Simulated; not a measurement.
# Bilayer CaHBr: surface electronic structure, part 3 of 4

Wanted: the bands by layer, the work function or ionisation potential, and valence spectra of bilayer CaHBr.

DFT, LDA, plane-wave PAW, default files, scalar-relativistic.

So far, gap on the k-mesh (eV): step 2 (the crystal that the slab is cut from) 3.44.

### 4. Bands by layer (continued)

A(k,E), top over k along the path and E. Zero: valence-band maximum.

Ten even steps from '_' (0.01 eV⁻¹) to '@' (3.22 eV⁻¹), each cell a mean:
```
::::::::::::----::::::::::::::::--====++====****++++--..::....::--::::
______........--==++****++******==--::::::..::::::::--::::--::________
::::::::------------::::--::::::----::------::......::------::::::::::
........____________::::..______..::--::::::::::::::....______........
________________________..::::::..____________________________________
______________________________________________________________________
______________________________________________________________________
______________________________________________________________________
______________________________________________________________________
______________________________________________________________________
______________________________________________________________________
________________..::::::::............................________________
____....::::::::..____..::++**++==----============--::::::::::..______
::::....________....**@@@@**++**##==------::::::::--====..____....::::
====----------**@@@@++............==++::::::::::::::::--**##====--====
::--==**##%%%%++::........________....----::..............::++++++--::
####**==--....________....................::..________..::======++####
__________________________________________..----==------::____________
______________________________________________________________________
______________________________________________________________________
______________________________________________________________________
______________________________________________________________________
```
Columns: k along the path (Å⁻¹) from 0 to 2.89; rows upwards: E (eV) from -5.83 to 6.21.

A(k,E), middle over k along the path and E. Zero: valence-band maximum.

Ten even steps from '_' (0.01 eV⁻¹) to '@' (4.37 eV⁻¹), each cell a mean:
```
....____..::............................::::--======--......______....
____________..::::........................::::::::::::......__________
________..........::................::::::::::::::::..........________
........__________....::..........::::....____________________........
________________________..........____________________________________
______________________________________________________________________
______________________________________________________________________
______________________________________________________________________
______________________________________________________________________
______________________________________________________________________
______________________________________________________________________
________________::::::::::::..::::::::::::::::::::....________________
________....::....____..--++**++==--::::..............::::::..________
__________..::::::====++==::..::--::::--======++++++::..______________
..::--============::::::==**##**++++++========--::--**##**======--::..
@@@@##==--::....::==++==::..__..::::......____........::==******##@@@@
____..::::::::==++--::..............::--..____________________________
::::--==++****==::..____________________::--..____________..::----::::
====--::..________..................::::::::--++++++++++++++------====
______________________________________________________________________
______________________________________________________________________
______________________________________________________________________
```
Columns: k along the path (Å⁻¹) from 0 to 2.89; rows upwards: E (eV) from -5.83 to 6.21.

Peaks of A(k,E) at the labelled points: for each region the eleven nearest the zero at most, each over 6 % of that point's highest, and the highest may be left out; weight and spread sum the levels within three half widths or 0.3 eV, so near peaks share levels. Peaks of the spectral function, the first 40 of 85 rows:

```csv
point,weight on,E (eV),A (1/eV),weight near the peak,rms spread of levels (eV)
M,total,-3.71,8.086,2,0
M,total,-2.63,16.52,4,0
M,total,-2.19,14.6,4,0.031
M,total,-1.53,8.554,2,0
M,total,-1.01,14.57,4,0.027
M,total,4.19,7.977,2,0
M,total,4.91,8.128,2,0
M,total,6.03,7.987,2,0
M,top,-2.63,7.893,1.983,0
M,top,-1.53,3.83,0.957,0
M,top,-1.01,1.169,0.298,0.027
M,top,4.21,1.051,0.259,0
M,top,4.91,2.083,0.516,0
M,top,6.03,2.404,0.605,0
M,middle,-3.71,7.294,1.832,0
M,middle,-2.19,10.69,3.073,0.031
M,middle,-0.99,0.714,0.178,0.024
M,middle,4.19,1.925,0.487,0
M,middle,4.91,0.702,0.167,0
M,middle,6.03,1.204,0.301,0
Γ,total,-4.19,4.214,1,0
Γ,total,-3.85,4.218,1,0
Γ,total,-2.77,4.11,1,0
Γ,total,-1.93,5.773,3,0.079
Γ,total,-1.77,8.961,3,0.079
Γ,total,-0.89,19.25,7,0.08
Γ,total,-0.23,9.13,3,0.085
Γ,total,-0.07,5.698,3,0.085
Γ,total,3.71,4.82,2,0.087
Γ,total,3.87,4.867,2,0.087
Γ,total,4.53,4.545,1,0
Γ,top,-3.85,0.627,0.151,0
Γ,top,-2.77,0.965,0.237,0
Γ,top,-1.93,1.209,0.291,0.004
Γ,top,-0.89,8.371,2.25,0.031
Γ,top,-0.23,1.078,0.35,0.088
Γ,top,-0.07,0.771,0.35,0.088
Γ,top,3.71,1.058,0.458,0.087
Γ,top,3.87,1.156,0.458,0.087
Γ,top,4.53,0.557,0.102,0
```

The DOS has structure finer than the step of the table below, so its rows give means over 1 eV, whole bins alone (the curve runs from -21.5 to 5.94 eV). Peaks (eV: height): total -19.4: 71.9, -13.7: 14.7, -2.0: 12.3, 5.0: 13.1; Br 4p -3.7: 5.74, -2.0: 10.8, -1.3: 10.7, -0.9: 5.96; H 1s -2.2: 1.25, -0.7: 5.63; Ca 4s -13.7: 0.949, -3.9: 0.893, 5.0: 1.51, 5.5: 0.724; Ca 3d* 5.0: 11.1, 5.5: 8.58.

* holds the states left over by the projection beside any projected weight of its own. The DOS by E, zero at the valence-band maximum; means over each step; 7 of 8 lines; values in states/eV/cell:

```csv
E (eV),total,Br 4p,H 1s,Ca 4s,Ca 3d*,Ca 4p,Br 4s
-20,6.79,0.0388,0.0909,0.0224,0,0,0.0371
-19,17.2,0.0726,0.0594,0.0321,0,0,0.0405
-18,0,0,0,0,0,0,0
-17,0,0,0,0,0,0,0
-16,0,0,0,0,0,0,0
-15,0.0454,2.7e-4,0,0.0108,0,8.4e-4,0.0334
-14,5.58,0.0215,0.00142,0.420,0,0.0834,5.05
-13,2.37,0.00456,6.0e-4,0.0719,0,0.0262,2.27
-12,0,0,0,0,0,0,0
-11,0,0,0,0,0,0,0
-10,0,0,0,0,0,0,0
-9,0,0,0,0,0,0,0
-8,0,0,0,0,0,0,0
-7,0,0,0,0,0,0,0
-6,0,0,0,0,0,0,0
-5,0,3.5e-5,2.0e-5,1.0e-5,0,9.4e-7,0
-4,3.50,2.42,0.503,0.451,0.0384,0.0389,0.0573
-3,5.05,3.79,0.577,0.471,0.0864,0.0558,0.0626
-2,10.1,8.74,0.794,0.177,0.305,0.0931,0.0375
-1,9.11,5.96,2.52,0.0882,0.470,0.0591,0.0192
0,4.19,1.76,2.05,0.0566,0.288,0.0248,0.00593
1,0,0,0,0,0,0,0
2,0,0,0,0,0,0,0
3,0.00113,0,0,0,0.00113,0,0
4,1.92,0.0260,0.00720,0.204,1.67,1.7e-4,0.00472
5,9.67,0.167,0.0512,0.843,8.52,0.00222,0.0773
```

Simulated valence spectra by photon energy, shown to 13 eV, since a deeper line would dwarf them at some energies; the 100 % can be that line's tail at the edge; this run's widths, added to any smearing of the DOS itself: Gaussian 0.1 eV, Lorentzian 0.1 eV plus 0.03 an eV of depth. The intensity by binding energy, zero at the valence-band maximum; values in % of the maximum within 13 eV:

```csv
binding energy (eV),21.2 eV,100 eV,1486.7 eV,5950 eV,8047.8 eV
-1.0,1.11,1.47,1.02,1.02,1.03
-0.5,2.31,2.77,1.88,1.88,1.89
0.0,26.0,28.0,17.6,17.6,17.6
0.5,63.0,70.9,37.5,37.2,37.2
1.0,62.9,67.9,51.1,50.5,50.4
1.5,88.0,87.3,88.4,88.7,88.8
2.0,96.3,96.3,95.7,95.5,95.5
2.5,55.4,55.1,55.6,55.7,55.9
3.0,40.1,40.2,40.9,42.2,42.7
3.5,36.1,31.6,38.9,40.5,41.0
4.0,22.4,19.5,24.1,25.5,26.0
4.5,3.11,3.35,3.49,3.66,3.74
5.0,1.26,1.80,1.57,1.64,1.69
5.5,0.753,1.41,1.07,1.13,1.18
6.0,0.518,1.26,0.859,0.917,0.974
6.5,0.383,1.21,0.758,0.825,0.889
7.0,0.297,1.21,0.714,0.796,0.870
7.5,0.238,1.25,0.707,0.810,0.897
8.0,0.196,1.32,0.728,0.861,0.965
8.5,0.164,1.43,0.775,0.950,1.08
9.0,0.140,1.57,0.852,1.09,1.24
9.5,0.120,1.76,0.967,1.29,1.49
10.0,0.105,2.02,1.13,1.58,1.85
10.5,0.0924,2.39,1.39,2.04,2.40
11.0,0.0819,2.93,1.79,2.78,3.30
11.5,-,3.81,2.49,4.12,4.93
12.0,-,5.51,3.90,6.88,8.30
12.5,-,9.85,7.64,14.3,17.4
```

Maxima picked by a test of local sharpness, so broad peaks and shoulders can be missing; peaks within 0.45 eV of a curve's cut are left out. Valence peaks, by row:

```csv
photon energy (eV),binding energy (eV),height (% of the maximum within 13 eV),main shell,its share (%)
21.2,3.635,40.29,Br 4p,88.72
21.2,1.885,100,Br 4p,91.74
21.2,1.335,92.1,Br 4p,91.6
21.2,0.8347,73.43,Br 4p,66.46
21.2,0.3347,63.54,Br 4p,54.39
100,19.43,860.1,Ca 3p,99.73
100,13.53,95.72,Br 4s,95.03
100,3.635,33.8,Br 4p,73.39
100,1.885,100,Br 4p,80.07
100,1.335,94.11,Br 4p,78.71
100,0.8347,81.25,Br 4p,54.87
100,0.3347,70.83,Br 4p,40.9
1487,19.43,274.3,Ca 3p,99.21
1487,13.58,88.78,Br 4s,97.75
1487,3.635,44.01,Br 4p,94.25
1487,1.835,100,Br 4p,98.86
1487,1.335,91.62,Br 4p,98.77
1487,0.8848,53.76,Br 4p,98.63
1487,0.3347,38.68,Br 4p,97.53
5950,19.43,130.9,Ca 3p,97.42
5950,13.58,180,Br 4s,99.06
5950,3.635,46.13,Br 4p,91.06
5950,1.785,100,Br 4p,98.39
5950,1.335,91.5,Br 4p,98.21
5950,0.8848,53,Br 4p,98.83
5950,0.3347,38.51,Br 4p,97.72
8048,19.43,114,Ca 3p,96.56
8048,13.58,220.1,Br 4s,99.22
8048,3.635,46.8,Br 4p,89.63
8048,1.785,100,Br 4p,98.1
8048,1.335,91.52,Br 4p,97.87
8048,0.8848,52.88,Br 4p,98.7
8048,0.3347,38.52,Br 4p,97.43
```

The run (SCF, states at listed k-points, fields at the nuclei and DOS, LDA, CaHBr, 12 atoms, k-mesh 8×8×1, cutoff 420 eV) took 13 s on 4 threads of Intel Xeon at 2.60GHz (Ice Lake), shared host.

[end of part 3 of 4]

[Logs are printed without paths, hosts, clocks, repeated set-up lines and the standing remarks that a program may print on its own settings, such as how far it seeks lower states.]

[Hosts, paths, dates, database ids (printed as entryN), source tags and the programs' standing remarks are cut or masked in the printed files.]

[Maps of the electrostatic potential energy from the program leave out the sawtooth potential of an applied field or a dipole correction, so their vacuum need not be flat; work functions include it.]
